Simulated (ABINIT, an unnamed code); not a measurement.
# SrGaSiH (P3m1): G0W0 with ABINIT, start to end, part 2 of 3

How does a plane-wave GW calculation on SrGaSiH (P3m1) run from the first input to the gap?

ABINIT 10.8.3; LDA and many-body steps on it, plane waves. Known limits of the many-body steps: not at the basis limit; mesh may overstate the screening; no spin-orbit coupling; coarse k mesh.

So far. Step 2 (Ground state): The gap is indirect, with the least direct gap 0.56 eV higher.

### Step 3. Bands along the symmetry lines

Level of this step: DFT, LDA, plane waves, norm-conserving pseudopotentials (ABINIT).

The cheap functional maps the bands first; the places of the edges decide which points the dearer methods must see.

The input, run.abi:

```
acell 3*1.0 Angstrom
rprim 
  4.188100000006 -0.000000000001 0.000000000000
  -2.094050000002 3.627000993595 0.000000000000
  0.000000000000 0.000000000000 5.002500000000
ntypat 4
znucl 38 31 14 1
natom 4
typat 1 2 3 4
xred 
  0.000000000000 0.000000000000 0.000000000000
  0.666666666667 0.333333333333 0.549400000000
  0.333333333333 0.666666666667 0.444400000000
  0.666666666667 0.333333333333 0.903100000000
pp_dirpath "pseudos"
pseudos "Sr.upf, Ga.upf, Si.upf, H.upf"
ecut 45
iscf -2
irdden 1
kptopt 0
nkpt 75
kpt 
  0.00000000 0.00000000 0.00000000
  0.06250000 0.00000000 0.00000000
  0.12500000 0.00000000 0.00000000
  0.18750000 0.00000000 0.00000000
  0.25000000 0.00000000 0.00000000
  0.31250000 0.00000000 0.00000000
  0.37500000 0.00000000 0.00000000
  0.43750000 0.00000000 0.00000000
  0.50000000 0.00000000 0.00000000
  0.47916667 0.04166667 0.00000000
  0.45833333 0.08333333 0.00000000
  0.43750000 0.12500000 0.00000000
  0.41666666 0.16666666 0.00000000
  0.39583333 0.20833333 0.00000000
  0.37500000 0.25000000 0.00000000
  0.35416666 0.29166666 0.00000000
  0.33333333 0.33333333 0.00000000
  0.29166666 0.29166666 0.00000000
  0.25000000 0.25000000 0.00000000
  0.20833333 0.20833333 0.00000000
  0.16666666 0.16666666 0.00000000
  0.12500000 0.12500000 0.00000000
  0.08333333 0.08333333 0.00000000
  0.04166667 0.04166667 0.00000000
  0.00000000 0.00000000 0.00000000
  0.00000000 0.00000000 0.06250000
  0.00000000 0.00000000 0.12500000
  0.00000000 0.00000000 0.18750000
  0.00000000 0.00000000 0.25000000
  0.00000000 0.00000000 0.31250000
  0.00000000 0.00000000 0.37500000
  0.00000000 0.00000000 0.43750000
  0.00000000 0.00000000 0.50000000
  0.06250000 0.00000000 0.50000000
  0.12500000 0.00000000 0.50000000
  0.18750000 0.00000000 0.50000000
  0.25000000 0.00000000 0.50000000
  0.31250000 0.00000000 0.50000000
  0.37500000 0.00000000 0.50000000
  0.43750000 0.00000000 0.50000000
  0.50000000 0.00000000 0.50000000
  0.47916667 0.04166667 0.50000000
  0.45833333 0.08333333 0.50000000
  0.43750000 0.12500000 0.50000000
  0.41666666 0.16666666 0.50000000
  0.39583333 0.20833333 0.50000000
  0.37500000 0.25000000 0.50000000
  0.35416666 0.29166666 0.50000000
  0.33333333 0.33333333 0.50000000
  0.29166666 0.29166666 0.50000000
  0.25000000 0.25000000 0.50000000
  0.20833333 0.20833333 0.50000000
  0.16666666 0.16666666 0.50000000
  0.12500000 0.12500000 0.50000000
  0.08333333 0.08333333 0.50000000
  0.04166667 0.04166667 0.50000000
  0.00000000 0.00000000 0.50000000
  0.50000000 0.00000000 0.50000000
  0.50000000 0.00000000 0.43750000
  0.50000000 0.00000000 0.37500000
  0.50000000 0.00000000 0.31250000
  0.50000000 0.00000000 0.25000000
  0.50000000 0.00000000 0.18750000
  0.50000000 0.00000000 0.12500000
  0.50000000 0.00000000 0.06250000
  0.50000000 0.00000000 0.00000000
  0.33333333 0.33333333 0.50000000
  0.33333333 0.33333333 0.43750000
  0.33333333 0.33333333 0.37500000
  0.33333333 0.33333333 0.31250000
  0.33333333 0.33333333 0.25000000
  0.33333333 0.33333333 0.18750000
  0.33333333 0.33333333 0.12500000
  0.33333333 0.33333333 0.06250000
  0.33333333 0.33333333 0.00000000
istwfk *1
nband 25
nbdbuf 2
tolwfr 1e-08
nstep 40
prtwf 0
prtvol 0
indata_prefix "in"
outdata_prefix "out"
tmpdata_prefix "tmp"
```

Command:

```sh
> OMP_NUM_THREADS=1 mpirun -n 4 abinit run.abi > log
```

Numbers of over 12 decimals in the logs are rounded to 6 here.

The program printed:

```text
.Version 10.8.3 of ABINIT. v10.8.2 released Aug 2026.

 Symmetries : space group P3 m 1 (#156); Bravais hP (primitive hexag.)
[... echo of the input left out ...]
== DATASET  1 ==================================================================
-   mpi_nproc: 4, omp_nthreads: 1 (-1 if OMP is not activated)

--- !DatasetInfo
iteration_state: {dtset: 1, }
dimensions: {natom: 4, nkpt: 75, mband: 25, nsppol: 1, nspinor: 1, nspden: 1, mpw: 7431, }
cutoff_energies: {ecut:  45.0, pawecutdg:  -1.0, }
electrons: {nelect:   3.60000000E+01, charge:   0.00000000E+00, occopt:   1.00000000E+00, tsmear:   1.00000000E-02, }

 Real(R)+Recip(G) space primitive vectors, cartesian coordinates (Bohr,Bohr^-1):
 R(1)=  7.9143620  0.0000000  0.0000000  G(1)=  0.1263526  0.0729497  0.0000000
 R(2)= -3.9571810  6.8540385  0.0000000  G(2)=  0.0000000  0.1458994  0.0000000
 R(3)=  0.0000000  0.0000000  9.4533549  G(3)=  0.0000000  0.0000000  0.1057826
 Unit cell volume ucvol=  5.1280047E+02 bohr^3
 Angles (23,13,12)=  9.00000000E+01  9.00000000E+01  1.20000000E+02 degrees

 getcut: wavevector=  0.0000  0.0000  0.0000  ngfft=  48  48  60
         ecut(hartree)=     45.000   => boxcut(ratio)=   2.00842

--- Pseudopotential description ------------------------------------------------
- Sr Generated using ONCVPSP code by D. R. Hamann
- 38.00000  10.00000  180309                  znucl, zion, pspdat
12 -1012 2 -1 1812                            pspcod,pspxc,lmax,lloc,mmax
     nproj     2     2     2
  pspatm : epsatm=   12.22067766
         --- l  ekb(1:nproj) -->
             0   10.067142    1.054393
             1    7.520551    1.675795
             2    4.085003    0.971115
 pspatm: atomic psp has been read  and splines computed

- Ga Generated using ONCVPSP code by D. R. Hamann
- 31.00000  21.00000  180309                  znucl, zion, pspdat
12 -1012 2 -1 1858                            pspcod,pspxc,lmax,lloc,mmax
     nproj     2     2     2
  pspatm : epsatm=   21.89818218
         --- l  ekb(1:nproj) -->
[...]
pspatm: atomic psp has been read  and splines computed

- Si Generated using ONCVPSP code by D. R. Hamann
- 14.00000   4.00000  180309                  znucl, zion, pspdat
12 -1012 2 -1 1510                            pspcod,pspxc,lmax,lloc,mmax
     nproj     2     2     2
  pspatm : epsatm=    6.67003958
         --- l  ekb(1:nproj) -->
[...]
pspatm: atomic psp has been read  and splines computed

- H Generated using ONCVPSP code by D. R. Hamann
-  1.00000   1.00000  180309                  znucl, zion, pspdat
12 -1012 1 -1 1180                            pspcod,pspxc,lmax,lloc,mmax
     nproj     2     1     0
  pspatm : epsatm=    0.35439867
         --- l  ekb(1:nproj) -->
[...]
1   -0.275071
 pspatm: atomic psp has been read  and splines computed

[...]
Non-SCF case, kpt   74 (  0.33333  0.33333  0.06250), residuals and eigenvalues=
[...]
Non-SCF case, kpt   75 (  0.33333  0.33333  0.00000), residuals and eigenvalues=
[...]
-3.2257E-01 -4.4678E-02 -3.5693E-02  8.2151E-02  1.1621E-01  1.9315E-01
  2.5068E-01  3.1620E-01  3.7111E-01  4.1149E-01  4.1219E-01  4.3284E-01
[...]
--- !ResultsGS
iteration_state: {dtset: 1, }
comment   : Summary of ground state results
lattice_vectors:
- [  7.9143620,  -0.0000000,   0.0000000, ]
- [ -3.9571810,   6.8540385,   0.0000000, ]
- [  0.0000000,   0.0000000,   9.4533549, ]
lattice_lengths: [   7.91436,    7.91436,    9.45335, ]
lattice_angles: [ 90.000,  90.000, 120.000, ] # degrees, (23, 13, 12)
lattice_volume:   5.1280047E+02
convergence: {deltae:  0.000E+00, res2:  0.000E+00, residm:  9.990E-09, diffor:  0.000E+00, }
etotal    :  -2.87116332E+02
entropy   :   0.00000000E+00
fermie    :   2.26148966E-01
cartesian_stress_tensor: null
pressure_GPa: null
xred      :
- [  0.0000E+00,   0.0000E+00,   0.0000E+00, Sr]
- [  6.6667E-01,   3.3333E-01,   5.4940E-01, Ga]
- [  3.3333E-01,   6.6667E-01,   4.4440E-01, Si]
- [  6.6667E-01,   3.3333E-01,   9.0310E-01,  H]
cartesian_forces: null
force_length_stats: {min: null, max: null, mean: null, }

 Integrated electronic density in atomic spheres:
 ------------------------------------------------
 Atom  Sphere_radius  Integrated_density
[...]
================================================================================

 ----iterations are completed or convergence reached----

 Mean square residual over all n,k,spin=   56.237E-10; max=  99.901E-10
 reduced coordinates (array xred) for    4 atoms
[...]
0.333333333333      0.666666666667      0.444400000000
       0.666666666667      0.333333333333      0.903100000000

 cartesian coordinates (angstrom) at end:
    1      0.000000     0.000000     0.000000
    2      2.094050     1.209000     2.748374
    3      6.7e-13     2.418001     2.223111
    4      2.094050     1.209000     4.517758
 length scales=  1.889726125908  1.889726125908  1.889726125908 bohr
              =  1.000000000000  1.000000000000  1.000000000000 angstroms
 prteigrs : about to open file out_EIG
 Eigenvalues (hartree) for nkpt=  75  k points:
 kpt#   1, nband= 25, wtk=  1.00000, kpt=  0.0000  0.0000  0.0000 (reduced coord)
[...]
kpt#   2, nband= 25, wtk=  1.00000, kpt=  0.0625  0.0000  0.0000 (reduced coord)
[...]
kpt#   3, nband= 25, wtk=  1.00000, kpt=  0.1250  0.0000  0.0000 (reduced coord)
[...]
kpt#  74, nband= 25, wtk=  1.00000, kpt=  0.3333  0.3333  0.0625 (reduced coord)
[...]
0.45403
 kpt#  75, nband= 25, wtk=  1.00000, kpt=  0.3333  0.3333  0.0000 (reduced coord)
[...]
-0.32543   -0.32477   -0.32364   -0.32286   -0.32257   -0.04468   -0.03569    0.08215
   0.11621    0.19315    0.25068    0.31620    0.37111    0.41149    0.41219    0.43284
   0.44345

== END DATASET(S) ==============================================================
================================================================================

 -outvars: echo values of variables after computation  --------
            nband          25
             nkpt          75
          spgroup         156
 [... the other variables as echoed above ...]

 Calculation completed.
```

This step gave:

- gap: 0.3241 eV
- k of the valence top: 0, 0, 0.5
- k of the conduction bottom: 0.5, 0, 0
- least direct gap: 0.8800 eV

The gap is 0.324 eV, as in the run before at this level.

Electronic bands along the path, in eV, zero at the top of the highest filled band:

```csv
point,band 15,band 16,band 17,band 18,band 19,band 20,band 21,band 22
Γ,-4.54,-1.84,-0.71,-0.71,0.75,3.09,3.09,4.13
halfway,-5.11,-2.83,-1.42,-1.30,0.98,2.55,2.92,3.32
M,-6.92,-3.38,-1.74,-0.85,0.32,1.50,2.68,3.07
halfway,-6.89,-3.47,-2.75,-0.86,0.80,2.05,2.88,4.07
K,-7.12,-3.92,-2.99,-0.90,0.67,2.45,3.94,5.04
halfway,-5.31,-2.85,-2.13,-1.30,1.99,2.04,2.51,3.51
Γ,-4.54,-1.84,-0.71,-0.71,0.75,3.09,3.09,4.13
halfway,-5.46,-0.93,-0.52,-0.52,0.98,2.19,2.19,3.36
A,-6.21,-0.26,-0.26,0.00,0.88,1.67,1.67,2.73
halfway,-5.73,-3.48,-1.44,-1.09,1.38,2.73,3.16,4.19
L,-6.38,-4.29,-2.07,-1.69,1.24,2.88,4.03,5.07
halfway,-6.58,-4.20,-2.77,-1.51,2.50,2.59,4.19,4.45
H,-7.21,-4.09,-3.24,-1.33,2.10,4.01,4.09,4.90
halfway,-5.68,-3.77,-2.06,-1.14,2.19,2.87,3.42,3.48
A,-6.21,-0.26,-0.26,0.00,0.88,1.67,1.67,2.73
jump to L,-6.38,-4.29,-2.07,-1.69,1.24,2.88,4.03,5.07
halfway,-6.69,-3.82,-1.92,-1.31,0.59,2.24,3.74,3.82
M,-6.92,-3.38,-1.74,-0.85,0.32,1.50,2.68,3.07
jump to H,-7.21,-4.09,-3.24,-1.33,2.10,4.01,4.09,4.90
halfway,-7.17,-3.62,-3.61,-1.15,2.08,3.16,3.35,4.30
K,-7.12,-3.92,-2.99,-0.90,0.67,2.45,3.94,5.04
```

The electronic bands as a text plot (rows in eV, shown from -8.0 to 2.7 only):

```
    2.5 | + ++++++ +++  +  +  +   ++++     ++  +++ ++++ +  + + ++
    2.1 |    +    +   +++++    ++  ++      + ++   ++++   +  + +
    1.6 | +   ++++     +         ++ ++    +         + +   ++
    1.2 |+ ++         +    +   ++  +  ++++           + +       +
    0.7 |    ++  +++++      +++  ++                   + +       +
    0.3 |      ++                                        +++
   -0.2 |                        ***                 **
   -0.6 |*                 ******  ***             ***
   -1.1 |*** ***********  **   *   * *            * **   *** ****
   -1.5 | ******        ***   *       ************ *   **   *
   -2.0 |**     **      * ****      *  ***        * *  *****
   -2.4 |  *             *                **     *
   -2.9 |   *     *******            *      *  **  *            *
   -3.3 |    ******   *                      **           **** *
   -3.8 |          ***                            *      *   ****
   -4.2 |                             ************     **   *
   -4.6 |***              *****
   -5.1 |   *           **
   -5.5 |    *                 **     *           *
   -6.0 |     *        *         ***** *         * ****
   -6.4 |      *      *                 ****   **      **
   -6.9 |       **** *                      ***          ***
   -7.3 |           *                        *              *****
   -7.8 |        *** *                     ** *
         Γ      M   K        Γ    A      L   H       A|L  M|H   K
```

### Step 4. Empty states on the mesh, 3×3×2 mesh, 155 bands

The sums over transitions need many empty states on a uniform mesh; this step solves for them.

The input, run.abi:

```
acell 3*1.0 Angstrom
rprim 
  4.188100000006 -0.000000000001 0.000000000000
  -2.094050000002 3.627000993595 0.000000000000
  0.000000000000 0.000000000000 5.002500000000
ntypat 4
znucl 38 31 14 1
natom 4
typat 1 2 3 4
xred 
  0.000000000000 0.000000000000 0.000000000000
  0.666666666667 0.333333333333 0.549400000000
  0.333333333333 0.666666666667 0.444400000000
  0.666666666667 0.333333333333 0.903100000000
pp_dirpath "pseudos"
pseudos "Sr.upf, Ga.upf, Si.upf, H.upf"
ecut 45
ngkpt 3 3 2
nshiftk 1
shiftk 0 0 0
kptopt 1
chksymbreak 0
iscf -2
irdden 1
istwfk *1
nband 155
nbdbuf 14
tolwfr 1e-09
nstep 60
prtvol 0
indata_prefix "in"
outdata_prefix "out"
tmpdata_prefix "tmp"
```

The program printed:

```text
.Version 10.8.3 of ABINIT. v10.8.2 released Aug 2026.

 Symmetries : space group P3 m 1 (#156); Bravais hP (primitive hexag.)
[... echo of the input left out ...]
== DATASET  1 ==================================================================
-   mpi_nproc: 4, omp_nthreads: 1 (-1 if OMP is not activated)

--- !DatasetInfo
iteration_state: {dtset: 1, }
dimensions: {natom: 4, nkpt: 6, mband: 155, nsppol: 1, nspinor: 1, nspden: 1, mpw: 7415, }
cutoff_energies: {ecut:  45.0, pawecutdg:  -1.0, }
electrons: {nelect:   3.60000000E+01, charge:   0.00000000E+00, occopt:   1.00000000E+00, tsmear:   1.00000000E-02, }

 Real(R)+Recip(G) space primitive vectors, cartesian coordinates (Bohr,Bohr^-1):
 R(1)=  7.9143620  0.0000000  0.0000000  G(1)=  0.1263526  0.0729497  0.0000000
 R(2)= -3.9571810  6.8540385  0.0000000  G(2)=  0.0000000  0.1458994  0.0000000
 R(3)=  0.0000000  0.0000000  9.4533549  G(3)=  0.0000000  0.0000000  0.1057826
 Unit cell volume ucvol=  5.1280047E+02 bohr^3
 Angles (23,13,12)=  9.00000000E+01  9.00000000E+01  1.20000000E+02 degrees

 getcut: wavevector=  0.0000  0.0000  0.0000  ngfft=  48  48  60
         ecut(hartree)=     45.000   => boxcut(ratio)=   2.00842

--- Pseudopotential description ------------------------------------------------
- Sr Generated using ONCVPSP code by D. R. Hamann
- 38.00000  10.00000  180309                  znucl, zion, pspdat
12 -1012 2 -1 1812                            pspcod,pspxc,lmax,lloc,mmax
     nproj     2     2     2
  pspatm : epsatm=   12.22067766
         --- l  ekb(1:nproj) -->
             0   10.067142    1.054393
             1    7.520551    1.675795
             2    4.085003    0.971115
 pspatm: atomic psp has been read  and splines computed

- Ga Generated using ONCVPSP code by D. R. Hamann
- 31.00000  21.00000  180309                  znucl, zion, pspdat
12 -1012 2 -1 1858                            pspcod,pspxc,lmax,lloc,mmax
     nproj     2     2     2
  pspatm : epsatm=   21.89818218
         --- l  ekb(1:nproj) -->
[...]
pspatm: atomic psp has been read  and splines computed

- Si Generated using ONCVPSP code by D. R. Hamann
- 14.00000   4.00000  180309                  znucl, zion, pspdat
12 -1012 2 -1 1510                            pspcod,pspxc,lmax,lloc,mmax
     nproj     2     2     2
  pspatm : epsatm=    6.67003958
         --- l  ekb(1:nproj) -->
[...]
pspatm: atomic psp has been read  and splines computed

- H Generated using ONCVPSP code by D. R. Hamann
-  1.00000   1.00000  180309                  znucl, zion, pspdat
12 -1012 1 -1 1180                            pspcod,pspxc,lmax,lloc,mmax
     nproj     2     1     0
  pspatm : epsatm=    0.35439867
         --- l  ekb(1:nproj) -->
[...]
1   -0.275071
 pspatm: atomic psp has been read  and splines computed

[...]
prteigrs : about to open file out_EIG
 Non-SCF case, kpt    1 (  0.00000  0.00000  0.00000), residuals and eigenvalues=
  5.26E-10  1.77E-10  2.72E-10  2.43E-10  5.11E-10  1.91E-10  2.09E-10  8.41E-10
  4.78E-11  4.39E-11  8.72E-11  4.77E-11  7.55E-11  2.14E-10  6.53E-10  9.64E-11
  2.94E-10  4.28E-10  1.70E-10  2.74E-10  7.57E-10  2.33E-10  7.64E-10  9.65E-10
[...]
-5.0332E+00 -3.2386E+00 -3.2374E+00 -3.2374E+00 -1.0690E+00 -4.1299E-01
 -4.0598E-01 -4.0598E-01 -3.2651E-01 -3.2425E-01 -3.2425E-01 -3.2290E-01
 -3.2290E-01 -1.4720E-01  5.9456E-02  1.5852E-01  2.0001E-01  2.0001E-01
[...]
2.8470E+00  2.8528E+00  2.8768E+00  2.8841E+00  2.8841E+00  2.8848E+00
  2.8848E+00  2.9134E+00  2.9294E+00  2.9294E+00  2.9637E+00  2.9637E+00
  2.9715E+00  2.9869E+00  2.9883E+00  3.0012E+00  3.0035E+00
 prteigrs : prtvol=0 or 1, do not print more k-points.

--- !ResultsGS
iteration_state: {dtset: 1, }
comment   : Summary of ground state results
lattice_vectors:
- [  7.9143620,  -0.0000000,   0.0000000, ]
- [ -3.9571810,   6.8540385,   0.0000000, ]
- [  0.0000000,   0.0000000,   9.4533549, ]
lattice_lengths: [   7.91436,    7.91436,    9.45335, ]
lattice_angles: [ 90.000,  90.000, 120.000, ] # degrees, (23, 13, 12)
lattice_volume:   5.1280047E+02
convergence: {deltae:  0.000E+00, res2:  0.000E+00, residm:  9.986E-10, diffor:  0.000E+00, }
etotal    :  -2.87116332E+02
entropy   :   0.00000000E+00
fermie    :   2.26148966E-01
cartesian_stress_tensor: null
pressure_GPa: null
xred      :
- [  0.0000E+00,   0.0000E+00,   0.0000E+00, Sr]
- [  6.6667E-01,   3.3333E-01,   5.4940E-01, Ga]
- [  3.3333E-01,   6.6667E-01,   4.4440E-01, Si]
- [  6.6667E-01,   3.3333E-01,   9.0310E-01,  H]
cartesian_forces: null
force_length_stats: {min: null, max: null, mean: null, }

 Integrated electronic density in atomic spheres:
 ------------------------------------------------
 Atom  Sphere_radius  Integrated_density
[...]
================================================================================

 ----iterations are completed or convergence reached----

 Mean square residual over all n,k,spin=   42.537E-11; max=  99.859E-11
 reduced coordinates (array xred) for    4 atoms
[...]
0.666666666667      0.333333333333      0.903100000000

 cartesian coordinates (angstrom) at end:
    1      0.000000     0.000000     0.000000
    2      2.094050     1.209000     2.748374
    3      6.7e-13     2.418001     2.223111
    4      2.094050     1.209000     4.517758
 length scales=  1.889726125908  1.889726125908  1.889726125908 bohr
              =  1.000000000000  1.000000000000  1.000000000000 angstroms
 prteigrs : about to open file out_EIG
 Eigenvalues (hartree) for nkpt=   6  k points:
 kpt#   1, nband=155, wtk=  0.05556, kpt=  0.0000  0.0000  0.0000 (reduced coord)
[...]
2.83396    2.84704    2.84704    2.85282    2.87678    2.88406    2.88406    2.88480
   2.88480    2.91336    2.92938    2.92938    2.96370    2.96370    2.97149    2.98690
   2.98830    3.00120    3.00352
 prteigrs : prtvol=0 or 1, do not print more k-points.

== END DATASET(S) ==============================================================
================================================================================

 -outvars: echo values of variables after computation  --------
            nband         155
             nkpt           6
          spgroup         156
 [... the other variables as echoed above ...]

 Calculation completed.
```

This step gave:

* gap: 0.6675 eV
* k of the valence top: 0, 0, 0.5
* k of the conduction bottom: 0.3333, 0.3333, 0
* least direct gap: 0.8800 eV
* k points computed: 6
* lowest point of the top converged band, above the valence top: 67.5327 eV

On this mesh the gap is 0.667 eV. The earlier step found 0.324 eV, so this mesh misses an edge.

[end of part 2 of 3]

[Paths, hosts, dates, memory and timing lines, banners, echoed tables and standing remarks are left out of the program output.]

[Logs are printed without paths, hosts, clocks, repeated set-up lines and the standing remarks that a program may print on its own settings, such as how far it seeks lower states.]

[Runs of the session that timed out or met a known fault of the program may be left out.]

[Hosts, paths, dates, database ids (printed as entryN), source tags and the programs' standing remarks are cut or masked in the printed files.]

[G0W0 gaps are taken among the corrected bands and points alone; a level outside them can change the order at an edge.]

[Where the unnamed code stands beside ABINIT at settings called matched, ABINIT's density can come from a denser mesh and the files from another edition; pairs whose starting gaps differed by over 0.03 eV were left out, so agreement reads better than it is.]
